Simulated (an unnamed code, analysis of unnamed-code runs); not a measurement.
# A hop of O in TaAlO4 (C2/m), charge 0, part 2 of 2

Wanted: path and barrier of a jump of O in TaAlO4 (C2/m) at charge 0. The case: V_O hop (2.6 Å), in a cell of 48 host atoms with 1 O taken out.

unnamed code; plane-wave PAW DFT, LDA; nudged elastic band between two relaxed defect structures.

So far, barrier forward (eV): step 4 (nudged elastic band, charge 0) 3.62.

### 5. Single point at the top of the path, LDA

A single point at the top of the band gives the levels near the gap and the populations there.

This step: plane-wave PAW DFT, LDA; single point of a defect supercell on a structure of the LDA path.

Contents of q0.top.probe/input.yaml:

```yaml
crystal:
  lattice:
    - [-1.95138912, 3.74990732, 6.0985647]
    - [10.10038375, 0.0, 6.10059767]
    - [12.05177288, 3.74990732, 0.00203297]
  atoms:
    - { symbol: Ta, position: [0.06818091, 0.17034396, 0.43322611] }
    - { symbol: Ta, position: [0.05976555, 0.16191379, 0.93981214] }
    - { symbol: Ta, position: [0.56382244, 0.65680821, 0.43575724] }
[... 6 atom lines left out ...]
    - { symbol: Al, position: [0.28555346, 0.49807281, 0.71402641] }
[... 2 atom lines left out ...]
    - { symbol: Al, position: [0.17346649, 0.99740756, 0.30047784] }
[... 2 atom lines left out ...]
    - { symbol: Al, position: [0.69910154, 0.47177352, 0.82611296] }
    - { symbol: O, position: [0.28378514, 0.93443079, 0.21217244] }
[... 2 atom lines left out ...]
    - { symbol: O, position: [0.78740257, 0.43081044, 0.71579326] }
[... 1 atom line left out ...]
    - { symbol: O, position: [0.20832398, 0.57086485, 0.79125367] }
[... 3 atom lines left out ...]
    - { symbol: O, position: [0.41554602, 0.55980908, 0.58402553] }
[... 4 atom lines left out ...]
    - { symbol: O, position: [0.60350983, 0.53550076, 0.39606174] }
[... 6 atom lines left out ...]
    - { symbol: O, position: [0.19458575, 0.32118403, 0.804987] }
[... 2 atom lines left out ...]
    - { symbol: O, position: [0.05158736, 0.79852751, 0.44518784] }
[... 2 atom lines left out ...]
    - { symbol: O, position: [0.55438953, 0.29572579, 0.94798905] }
[... 2 atom lines left out ...]
    - { symbol: O, position: [0.94577064, 0.20510045, 0.55602433] }
basis:
  ecutwfc: 420
  xc_grid: 2
hamiltonian:
  xc: lda
kpoints:
  mp_grid: { grid: [1, 1, 1] }
scf:
  occupations: { method: fixed }
  max_iter: 60
output:
  forces: true
  eigenvalues: true
  eigenstates: { localisation: true }
  populations: true
  write_density: true
  write_potential: true
  volumetric_format: npy
  elf: true
checkpoint:
  write: "../q0.top.probe.run"
  compress: false
  write_wavefunctions: false
  write_every: 100000
```

Launch:

```
> dft run input.yaml --threads 4 --pin off --max-ram 7536MiB --backend cpu --events-out ev --progress --plain --runs-dir out
```

It took 2.9 s on 4 threads of AMD EPYC 9R45, shared host; peak memory 0.78 GiB.

Read from the output:

* free energy: -98834.8184 eV

From eigenstates.tsv, first k-point; energies on the run's zero. The participation number counts the atoms that a state is spread over, of 47; bands count from 0.

```
spin  band  energy (eV)  occupation  participation  largest share on  share
both   151        6.271        2.00           20.4               O41   0.08
both   152        6.366        2.00           10.3               O39   0.23
both   153        6.375        2.00           10.0               O39   0.23
both   154        6.379        2.00            9.0               O37   0.17
both   155        6.841        2.00            5.5               O26   0.36
both   156       10.225        2.00            8.1               Ta6   0.31
both   157       10.694        0.00            6.3               Ta6   0.36
both   158       10.727        0.00           12.3               Ta5   0.14
both   159       10.971        0.00           10.1               Ta5   0.20
both   160       11.124        0.00            9.5               Ta7   0.22
both   161       11.261        0.00            9.5               Ta1   0.20
```

Under LDA at the zone centre alone, the highest filled state is spread over 8 of 47 atoms, and the lowest empty one, 0.47 eV above it, is spread over 6 of 47 atoms.

Löwdin populations of the atoms near the centre, and their excess over far atoms of the same element, which can also hold differences between inequivalent host sites (the log counts sites from 0):

```
atom  distance from the centre (Å)  electrons  excess
 O26                          0.22      6.685   0.023
Al10                          1.71      1.814  -0.012
 Ta3                          1.81     11.394   0.076
 O20                          2.37      6.643  -0.019
 O17                          2.37      6.643  -0.019
 O44                          2.48      6.748   0.086
 O41                          2.48      6.748   0.086
Al16                          2.59      1.879   0.053
```

ELF in the ac plane at fractional y = 0.582, through the centre, with atoms of Ta and Al and O within 0.45 Å of it. It is the smooth field of the valence electrons, not physical close to the nuclei.

Ten even steps from '_' (0.00) to '@' (0.85), each cell a mean:
```
________::**%%%%##--..++****++..__..______
________..::====::..--++++++--..__________
______..::....__..==%%%%%%@@##--__________
__..++##%%##++::..++@@%%%%@@**....--++==::
..--%%%%**%%%%==__::**%%%%**::--##%%%%%%==
..==%%%%**%%%%==____..----..::##@@@@@@%%++
__::++##%%%%++::....::--::..::**%%%%%%##--
____..::::..__..::::::----::::::::::::::__
____..::..__..++##**++::..::====--..______
____..::....##@@%%##%%==..::++##++::______
__________--%%@@**##%%----------::..______
__________::**%%%%##--**%%%%**..__________
__________..::----..--######**..__....____
__________..::--::::::==++==--..__________
______............--**%%%%%%%%==__________
____--**####++::..--%%@@%%@@%%--__..----::
....**@@%%%%@@**....++%%@@%%==..==##%%%%++
..::##@@**##@@**..__..::--::..++@@@@@@@@##
....==##%%@@##::....--==--..__++@@@@@@%%++
____..::----....==**##%%##--....--====--..
______....____..**%%%%##==..::--::..______
____....::____..::--==--....--++==::______
______....::++**++::..::====--::::..______
________..++%%@@%%++::##%%%%**::__________
```
Columns run along a (7.4 Å), rows up along c (12.6 Å). Atoms in or near the plane, at fractional coordinates: Ta at (0.56, 0.44), Al at (0.31, 0.18), O at (0.22, 0.28), O at (0.21, 0.79), O at (0.42, 0.58), O at (0.60, 0.40), O at (0.59, 0.90).

Valence density in the ac plane at fractional y = 0.582, through the centre, with atoms of Ta and Al and O within 0.45 Å of it. It is the smooth field of the valence electrons, not physical close to the nuclei.

Ten steps, logarithmic in the rise over the least value, from '0' (0.0 e/Å³) to '9' (6.0 e/Å³), each cell a mean:
```
000013455447886321000
000012233346664210000
000122222368985210000
113465422368974222221
235899632245643356543
236898631122323468753
224565421112222456542
112332222222222333221
112322345542223332100
112223579864334432100
011113589976665432100
000002367668887421100
000001123358887311000
000001112246765210000
000111222357885310000
012355432358985311211
224799742246654335543
235899742123332467764
224676532233322457653
112333223455432333321
112222124555433322100
012222233444344432100
011123444335666432100
000013566547887421100
```
Columns run along a (7.4 Å), rows up along c (12.6 Å). Atoms in or near the plane, at fractional coordinates: Ta at (0.56, 0.44), Al at (0.31, 0.18), O at (0.22, 0.28), O at (0.21, 0.79), O at (0.42, 0.58), O at (0.60, 0.40), O at (0.59, 0.90).

Electrostatic potential energy in the ac plane at fractional y = 0.582, through the centre, with atoms of Ta and Al and O within 0.45 Å of it. With pseudopotentials it is smooth inside the atoms' cores, unlike the true potential.

Ten even steps from '0' (-33 eV) to '9' (14 eV), each cell a mean:
```
999999988863113689999
999999999875457899999
999999999971038999999
999877899961148999999
997201699997777887799
986101799998655652389
988756789987545676799
998755568998777899999
998655567899888999999
998766641168888899999
999988820045335799999
999999975551002689999
999999999851002689999
999999999875346899999
999999999983137999999
999988899972027999999
998511589997677898899
998200489998655673369
998755788987555575589
999865557888766789999
999755656888888899999
999865557888778899999
999987788875334789999
999999867862001589999
```
Columns run along a (7.4 Å; values clipped at the 3rd and 97th percentile), rows up along c (12.6 Å). Atoms in or near the plane, at fractional coordinates: Ta at (0.56, 0.44), Al at (0.31, 0.18), O at (0.22, 0.28), O at (0.21, 0.79), O at (0.42, 0.58), O at (0.60, 0.40), O at (0.59, 0.90).

The distance between the highest filled and the lowest empty level goes from 1.61 eV at the start to 0.47 eV at the top.

### 6. Band with another choice: soft springs

Springs set the spacing of the images; the test is whether softer ones move the top.

This step: plane-wave PAW DFT, LDA; nudged elastic band between two relaxed defect structures.

Contents of q0.try0/input.yaml:

```yaml
crystal:
  lattice:
    - [-1.95138912, 3.74990732, 6.0985647]
    - [10.10038375, 0.0, 6.10059767]
    - [12.05177288, 3.74990732, 0.00203297]
  atoms:
    - { symbol: Ta, position: [0.06278273, 0.1687245, 0.43605663] }
    - { symbol: Ta, position: [0.06366985, 0.16778791, 0.93598869] }
    - { symbol: Ta, position: [0.56255108, 0.67090452, 0.43713857] }
    - { symbol: Ta, position: [0.56350556, 0.66797471, 0.93679924] }
    - { symbol: Ta, position: [0.43623436, 0.332471, 0.06212998] }
    - { symbol: Ta, position: [0.43628268, 0.33238712, 0.56325777] }
    - { symbol: Ta, position: [0.93585167, 0.83088411, 0.06368932] }
    - { symbol: Ta, position: [0.93751479, 0.83120931, 0.56339273] }
    - { symbol: Al, position: [0.31012756, 0.51087417, 0.18991579] }
    - { symbol: Al, position: [0.30996212, 0.51019811, 0.68969334] }
    - { symbol: Al, position: [0.81018294, 0.01130399, 0.18955129] }
    - { symbol: Al, position: [0.80960822, 0.01135609, 0.68941683] }
    - { symbol: Al, position: [0.18586138, 0.99339531, 0.30479687] }
    - { symbol: Al, position: [0.18980296, 0.98861912, 0.80972265] }
    - { symbol: Al, position: [0.68823047, 0.48923884, 0.31134513] }
    - { symbol: Al, position: [0.69502389, 0.48426475, 0.81395314] }
    - { symbol: O, position: [0.27994585, 0.92511615, 0.21824271] }
    - { symbol: O, position: [0.28075572, 0.92151987, 0.71882704] }
    - { symbol: O, position: [0.78094013, 0.42265687, 0.21860698] }
    - { symbol: O, position: [0.78136796, 0.42367281, 0.71975191] }
    - { symbol: O, position: [0.21778422, 0.57753602, 0.2813486] }
    - { symbol: O, position: [0.2224706, 0.58136012, 0.77717538] }
    - { symbol: O, position: [0.72020268, 0.0796794, 0.2794458] }
    - { symbol: O, position: [0.71817123, 0.07707449, 0.78177703] }
    - { symbol: O, position: [0.40481079, 0.46198023, 0.09605005] }
    - { symbol: O, position: [0.40361735, 0.4636614, 0.5959927] }
    - { symbol: O, position: [0.90444906, 0.96338646, 0.09512607] }
    - { symbol: O, position: [0.90351606, 0.96327796, 0.59474716] }
    - { symbol: O, position: [0.09765106, 0.03567945, 0.40486599] }
    - { symbol: O, position: [0.09559428, 0.03686856, 0.90389427] }
    - { symbol: O, position: [0.59222852, 0.53477526, 0.40744646] }
    - { symbol: O, position: [0.59480775, 0.53850662, 0.90202726] }
    - { symbol: O, position: [0.30460004, 0.16886535, 0.18871199] }
    - { symbol: O, position: [0.30722998, 0.1661112, 0.69226549] }
    - { symbol: O, position: [0.80609208, 0.66632157, 0.19345638] }
    - { symbol: O, position: [0.81094326, 0.66253611, 0.69508363] }
    - { symbol: O, position: [0.19228411, 0.3336615, 0.30741911] }
    - { symbol: O, position: [0.19233161, 0.33367273, 0.8072934] }
    - { symbol: O, position: [0.6925139, 0.8357488, 0.30723111] }
    - { symbol: O, position: [0.69210777, 0.83381367, 0.80723865] }
    - { symbol: O, position: [0.06342436, 0.79712108, 0.43973514] }
    - { symbol: O, position: [0.0600074, 0.79701892, 0.93953662] }
    - { symbol: O, position: [0.56009543, 0.29727543, 0.43942514] }
    - { symbol: O, position: [0.55995034, 0.30062539, 0.93624358] }
    - { symbol: O, position: [0.4390016, 0.70238641, 0.06054196] }
    - { symbol: O, position: [0.93836871, 0.2018632, 0.06139639] }
    - { symbol: O, position: [0.93902262, 0.20236346, 0.56053825] }
basis:
  ecutwfc: 420
  xc_grid: 2
hamiltonian:
  xc: lda
kpoints:
  mp_grid: { grid: [1, 1, 1] }
scf:
  occupations: { method: fixed }
  max_iter: 60
output:
  forces: true
neb:
  images: 7
  f_tol: 0.03
  climbing: true
  initial_path: linear
  max_iterations: 30
  order_check: false
  spring: 0.5
  final_atoms:
    - { symbol: Ta, position: [0.06320139, 0.16774775, 0.43639001] }
    - { symbol: Ta, position: [0.0628038, 0.16670104, 0.93670369] }
    - { symbol: Ta, position: [0.56241128, 0.66716404, 0.43711334] }
[... 6 atom lines left out ...]
    - { symbol: Al, position: [0.31384607, 0.50541208, 0.68566437] }
[... 2 atom lines left out ...]
    - { symbol: Al, position: [0.18791617, 0.98823274, 0.30914943] }
[... 2 atom lines left out ...]
    - { symbol: Al, position: [0.69036264, 0.48578377, 0.81159782] }
    - { symbol: O, position: [0.28062958, 0.92064725, 0.21902686] }
[... 2 atom lines left out ...]
    - { symbol: O, position: [0.78048028, 0.42077989, 0.71889573] }
[... 1 atom line left out ...]
    - { symbol: O, position: [0.21827192, 0.57487973, 0.78124992] }
[... 3 atom lines left out ...]
    - { symbol: O, position: [0.43820257, 0.6968515, 0.56131088] }
[... 4 atom lines left out ...]
    - { symbol: O, position: [0.59242926, 0.5339552, 0.40716562] }
[... 6 atom lines left out ...]
    - { symbol: O, position: [0.19356065, 0.33144917, 0.80592984] }
[... 2 atom lines left out ...]
    - { symbol: O, position: [0.06074541, 0.795121, 0.43889207] }
[... 2 atom lines left out ...]
    - { symbol: O, position: [0.56062204, 0.29523777, 0.93877655] }
[... 2 atom lines left out ...]
    - { symbol: O, position: [0.9398903, 0.2021512, 0.56053888] }
```

The job ended after 87 s (4 threads; peak memory 1.3 GiB; 4.8 min of CPU time).

The change under test: soft springs; step limits can differ too, as the input shows.

Images along the path:

```
image  path (Å)  energy (eV)      O26: x, y, z (Å)
    0     0.000       0.0000  11.078, 3.748, 5.291
    1     0.354       0.1898  11.153, 3.748, 5.396
    2     0.707       1.5117  11.376, 3.748, 5.587
    3     1.058       3.1186  11.625, 3.748, 5.768
    4     1.409       3.6203  11.887, 3.748, 5.953
    5     1.867       2.8984  12.243, 3.748, 6.230
    6     2.325       1.3111  12.583, 3.748, 6.505
    7     2.781       0.2079  12.863, 3.748, 6.760
    8     3.237      -0.0004  12.948, 3.748, 6.925
```

Numbers from this step:

```
free energy      : -98834.8185 eV
barrier forward  : 3.620 eV
barrier backward : 3.621 eV
end less start   : -4.34e-4 eV
hop length       : 2.483 Å
```

Track of the atom that was set to move:

```
image  x (Å)  y (Å)  z (Å)  nearest neighbour  distance (Å)
    0  11.08  3.748  5.291                 Al         1.805
    1  11.15  3.748  5.396                 Al         1.823
    2  11.38  3.748  5.587                 Al         1.781
    3  11.62  3.748  5.768                 Al         1.713
    4  11.89  3.748  5.953                 Al         1.673
    5  12.24  3.748   6.23                 Al         1.674
    6  12.58  3.748  6.505                 Al         1.743
    7  12.86  3.748   6.76                 Al         1.852
    8  12.95  3.748  6.925                 Al         1.936
```

This gives 3.620 eV against the band's 3.620 eV, in 10 iterations against 10.

### 7. Outcome

- barrier forward: 3.62 eV
- barrier backward: 3.62 eV
- end less start: 0.00 eV
- hop length: 2.48 Å
- band iterations, as the log counts them: 10

In words: The top of the band lies 3.62 eV above the start and 3.62 eV above the end. With an assumed prefactor of 1e13 per second it gives one hop a second along this one path at about 1400 K; whether such hops link up through the crystal wasn't checked. At the top O26 stands 1.67 Å from its nearest Al, 0.13 Å closer than at the start. The order of the top as a saddle was not checked for all atoms, so a bent path could be lower. Keep in mind: sampling at the zone centre alone can move energies of charged and open-shell states by tenths of an eV or more in cells of this size; periodic copies of the defect are only 7.4 Å apart; spin–orbit coupling, which can matter with heavy atoms, is left out.

[Logs are printed without paths, hosts, clocks, repeated set-up lines and the standing remarks that a program may print on its own settings, such as how far it seeks lower states.]

[Hosts, paths, dates, database ids (printed as entryN), source tags and the programs' standing remarks are cut or masked in the printed files.]
